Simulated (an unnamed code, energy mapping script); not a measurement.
# Spin model of EuGe3Ir from collinear orders, part 2 of 2

How strongly do the moments of EuGe3Ir couple under PBEsol+U (6 eV)? The plan is to run several orders and fit a Heisenberg model.

PBEsol with U = 6 eV on Eu f, ortho-atomic projectors; plane waves, U on orthogonalised atomic orbitals unless named otherwise, collinear spin, no spin–orbit coupling.

So far. Step 8 (Run 7 (parallel; cell D, 15 atoms)): The run ends ferromagnetic. For each magnetic atom its energy differs from the parallel run of the first cell by -0.95 meV, an error that one common reference would have brought in. Step 9 (Run 8 (uncompensated ++−; cell D, 15 atoms)): The run ends ferrimagnetic, 2.08 meV a magnetic atom below the parallel order of its cell (energies taken at zero occupation width, not the printed F).

### Step 10. Order 9: parallel, cell E of 15 atoms

This run holds the same structure in another cell (a 5.973 → 4.472 Å, b 5.973 → 8.700 Å, c 10.000 → 8.700 Å, α 99.6 → 71.3°, β 99.6 → 75.1°, γ 116.1 → 75.1°).

File input.yaml:

```yaml
crystal:
  lattice:
    - [0.0, -4.472308, 0.0]
    - [-6.708462, -2.236154, 5.067373]
    - [-6.708462, -2.236154, -5.067373]
  atoms:
    - { symbol: Eu, position: [0.333333333, 0.667017667, 0.666315667], spin: 7.0 }
    - { symbol: Eu, position: [0.666666667, 0.333684333, 0.332982333], spin: 7.0 }
    - { symbol: Eu, position: [0.0, 0.000351, 0.999649], spin: 7.0 }
    - { symbol: Ge, position: [0.5, 0.745076, 0.254924] }
    - { symbol: Ge, position: [0.833333333, 0.411742667, 0.921590667] }
    - { symbol: Ge, position: [0.166666667, 0.078409333, 0.588257333] }
    - { symbol: Ge, position: [0.833333333, 0.911742667, 0.421590667] }
    - { symbol: Ge, position: [0.166666667, 0.578409333, 0.088257333] }
    - { symbol: Ge, position: [0.5, 0.245076, 0.754924] }
    - { symbol: Ge, position: [0.333333333, 0.251047667, 0.082285667] }
    - { symbol: Ge, position: [0.666666667, 0.917714333, 0.748952333] }
    - { symbol: Ge, position: [0.0, 0.584381, 0.415619] }
    - { symbol: Ir, position: [0.333333333, 0.014382667, 0.318950667] }
    - { symbol: Ir, position: [0.666666667, 0.681049333, 0.985617333] }
    - { symbol: Ir, position: [0.0, 0.347716, 0.652284] }
magnetization:
  spin_polarized: true
kpoints:
  mp_grid: { grid: [10, 10, 10] }
hamiltonian:
  xc: pbesol
  hubbard:
    sites:
      - { species: Eu, l: f, u_eff: 6.0 }
      - { site: 0, l: f, u_eff: 6.0, starting_ns: [{ spin: up, occupation_matrix: eu1_major }, { spin: down, occupation_matrix: eu1_minor }] }
      - { site: 1, l: f, u_eff: 6.0, starting_ns: [{ spin: up, occupation_matrix: eu1_major }, { spin: down, occupation_matrix: eu1_minor }] }
      - { site: 2, l: f, u_eff: 6.0, starting_ns: [{ spin: up, occupation_matrix: eu1_major }, { spin: down, occupation_matrix: eu1_minor }] }
    projectors: ortho-atomic
    occupation_matrices:
      eu1_major:
        matrix:
          - [0.986, 0.0, 0.0, 0.0, 0.0, 0.0, 0.0]
          - [0.0, 0.992, 0.0, 0.0, 0.0, -0.003, 0.0]
          - [0.0, 0.0, 0.992, 0.0, 0.0, 0.0, 0.003]
          - [0.0, 0.0, 0.0, 0.992, 0.0, 0.0, 0.0]
          - [0.0, 0.0, 0.0, 0.0, 0.985, 0.0, 0.0]
          - [0.0, -0.003, 0.0, 0.0, 0.0, 0.991, 0.0]
          - [0.0, 0.0, 0.003, 0.0, 0.0, 0.0, 0.991]
      eu1_minor:
        matrix:
          - [0.002, 0.0, 0.0, 0.0, 0.0, 0.0, 0.0]
          - [0.0, 0.001, 0.0, 0.0, 0.0, 0.0, 0.0]
          - [0.0, 0.0, 0.001, 0.0, 0.0, 0.0, 0.0]
          - [0.0, 0.0, 0.0, 0.002, 0.0, 0.0, 0.0]
          - [0.0, 0.0, 0.0, 0.0, 0.002, 0.0, 0.0]
          - [0.0, 0.0, 0.0, 0.0, 0.0, 0.001, 0.0]
          - [0.0, 0.0, 0.0, 0.0, 0.0, 0.0, 0.001]
scf:
  occupations: { method: fermi_dirac, width: 0.1 }
output:
  eigenvalues: true
```

The run is started by

```
$ dft run input.yaml --threads 8 --pin off --max-ram 61440MiB --backend cuda --events-out ev --progress --plain --runs-dir out --max-vram 78GiB
```

The job ended after 19 s (1 × NVIDIA GB200 with 8 threads of Arm Neoverse V2, shared host; peak memory 4 GiB).

The run ends ferromagnetic. For each magnetic atom its energy differs from the parallel run of the first cell by -0.35 meV, an error that one common reference would have brought in.

### Step 11. Uncompensated ++− start in cell E (15 atoms)

This order reverses 1.33 of the 4 neighbours at 4.47 Å, 5.33 of the 8 neighbours at 5.97 Å and 2.67 of the 4 neighbours at 6.33 Å, counted for an average magnetic atom.

Changes to input.yaml since step 10:

```diff
@@ -8,3 +8,3 @@
     - { symbol: Eu, position: [0.666666667, 0.333684333, 0.332982333], spin: 7.0 }
-    - { symbol: Eu, position: [0.0, 0.000351, 0.999649], spin: 7.0 }
+    - { symbol: Eu, position: [0.0, 0.000351, 0.999649], spin: -7.0 }
     - { symbol: Ge, position: [0.5, 0.745076, 0.254924] }
@@ -32,3 +32,3 @@
       - { site: 1, l: f, u_eff: 6.0, starting_ns: [{ spin: up, occupation_matrix: eu1_major }, { spin: down, occupation_matrix: eu1_minor }] }
-      - { site: 2, l: f, u_eff: 6.0, starting_ns: [{ spin: up, occupation_matrix: eu1_major }, { spin: down, occupation_matrix: eu1_minor }] }
+      - { site: 2, l: f, u_eff: 6.0, starting_ns: [{ spin: up, occupation_matrix: eu1_minor }, { spin: down, occupation_matrix: eu1_major }] }
     projectors: ortho-atomic
```

It took 18 s on 1 × NVIDIA GB200 with 8 threads; peak memory 4 GiB; 1.8 min of CPU time.

The run ends ferrimagnetic, 1.97 meV a magnetic atom below the parallel order of its cell (energies taken at zero occupation width, not the printed F).

### Step 12. The fit

Each energy difference is a sum of couplings weighted by the pairs that the order reverses. A few near shells are fitted to the differences by least squares. Energies are those extrapolated to zero occupation width, not the free energies F.

The orders that converged (zero: parallel moments in the same cell):

```csv
order,atoms,energy (meV a magnetic atom),moments (μB),moments kept as typed,"opposed neighbours at 4.47, 5.97, 6.33 Å"
parallel in cell A,10,0.00,6.90,yes,"0, 0, 0"
compensated +− in cell A,10,-1.63,6.91,yes,"4, 4, 0"
parallel in cell B,10,0.00,6.90,yes,"0, 0, 0"
compensated +− in cell B,10,-2.75,6.91,yes,"0, 8, 0"
parallel in cell C,10,0.00,6.90,yes,"0, 0, 0"
compensated +− in cell C,10,-2.78,6.91,yes,"2, 4, 4"
parallel in cell D,15,0.00,6.90,yes,"0, 0, 0"
uncompensated ++− in cell D,15,-2.08,6.91,yes,"2.67, 2.67, 1.33"
parallel in cell E,15,0.00,6.90,yes,"0, 0, 0"
uncompensated ++− in cell E,15,-1.97,6.91,yes,"1.33, 5.33, 2.67"
```

The Heisenberg fit (each pair counts twice, positive J is ferromagnetic):

```csv
pair,distance (Å),neighbours,J (meV)
Eu–Eu,4.47,4,-0.0284
Eu–Eu,5.97,8,-0.0443
Eu–Eu,6.33,4,-0.154
Eu–Eu,8.70,16,-0.0633
```

Adding the shell at 8.94 Å gives -0.032, -0.037, -0.16, -0.068 and 0.029 meV and a mean-field temperature of 6.14 K, an exact solve that tests nothing.

The script's first fit left out a shell that the energies need; these couplings, and the temperatures drawn from them, were computed anew from the same energies.

Limits of this fit: the parallel runs differ by 2 meV between cells, so mesh or basis is not converged.

In mean field these couplings order at 5.08 K, and give a Curie–Weiss temperature of -16.2 K.

### Step 13. Finite temperature

Mean field ignores fluctuations and overstates the ordering temperature, so the model is also sampled. The heat capacity peaks where order sets in.

Classical unit spins with these couplings on 10×8×4 copies of a cell that holds the lowest order (640 spins), heat-bath sweeps, cooled from random directions, 300 sweeps to settle and 900 measured at each temperature.

```csv
T (K),order along the lowest pattern,net moment,heat capacity (k_B a spin)
0.61,0.04,0.01,1.03
1.13,0.05,0.01,0.94
1.66,0.06,0.01,1.11
2.18,0.07,0.01,1.36
2.71,0.10,0.01,2.23
3.23,0.09,0.01,1.01
3.49,0.08,0.01,0.91
4.02,0.07,0.02,0.56
4.54,0.07,0.02,0.53
5.06,0.06,0.02,0.37
5.59,0.06,0.02,0.31
```

The smoothed heat capacity peaks at 2.6 K. The order column follows one pattern alone; equivalent domains or another pattern share the rest.

### Step 14. What came out

* lowest order tried: compensated +− in cell C
* largest fitted value, Eu–Eu at 6.33 Å: -0.154 meV
* ordering temperature, mean field: 5.08 K
* heat-capacity peak, Monte Carlo: 2.6 K

Of the orders tried, EuGe3Ir prefers the order “compensated +− in cell C” under PBEsol+U (6 eV), with 2 of 4 neighbours at 4.47 Å, 4 of 8 neighbours at 5.97 Å and 4 of 4 neighbours at 6.33 Å opposed. The next opposed order lies only 0.03 meV higher, so the two are not resolved. The largest fitted coupling is the Eu–Eu pair at 6.33 Å, antiferromagnetic at -0.15 meV. It also takes up the part of reversed shells that are not fitted, so neither its size nor its rank as a single path is established. The orders also reverse pairs at 8.94 and 10.00 Å, which are not fitted, so the fitted values hold their part too. With 5 differences for 4 couplings the fit misses by 0.070 meV at most, a small part of the spread. In the fitted orders moments change by up to 0.12 % against the parallel run of the same cell, so their size stays put. Every order is gapless on its mesh at this level. In a metal exchange reaches farther, and a short model of fixed moments is less apt. One more shell, at 8.94 Å, moves the mean-field temperature from 5.08 to 6.14 K, so the temperatures, and any agreement with experiment, hang on where the fit is cut. The fit is in doubt: the parallel runs differ by 2 meV between cells, so mesh or basis is not converged. The couplings are then rough, the small ones most of all. Monte Carlo puts the peak at 0.51 of the mean-field temperature, since mean field leaves out fluctuations. In tests on simple cubic and body-centred models such peaks lay 5 to 6 % under the bulk value. On cooling, the order along the one computed pattern stays at or under 0.10: the model settles in an equivalent domain, a degenerate mixture or another order. The Curie–Weiss temperature is 6.2 times the peak temperature in size, a mark of frustration. The parallel order holds 7 μB a magnetic atom, spin 3.5; the common factor (S+1)/S would raise the classical 2.6 K to 3.34 K, a correction that often overshoots. The classical value and the one scaled by (S+1)/S differ by a factor of 1.3, so closeness of either to the measured temperature is partly a matter of convention.

Comparison with the measured values:

```
                             quantity  measured  PBEsol+U (6 eV), Monte Carlo  PBEsol+U (6 eV), Monte Carlo × (S+1)/S
ordering temperature (spin model) (K)      12.4                 2.6 (-79.0 %)                           3.3 (-73.0 %)
```

Measured values from arxiv:1503.00936 (2015).

**Verdict.** The ordering temperature is off by -79.0 % at PBEsol+U (6 eV), Monte Carlo: a clear miss. No cell relaxation is part of this session. Limits of convergence are named above.

[Logs and program files are shortened in this print: banners, set-up blocks, solver, clock and traceback lines can be left out without a mark of their own.]

[Logs are printed without paths, hosts, clocks, repeated set-up lines and the standing remarks that a program may print on its own settings, such as how far it seeks lower states.]

[Hosts, paths, dates, database ids (printed as entryN), source tags and the programs' standing remarks are cut or masked in the printed files.]

[Where a cell is said to come from a database of computed structures, the database is the Materials Project.]
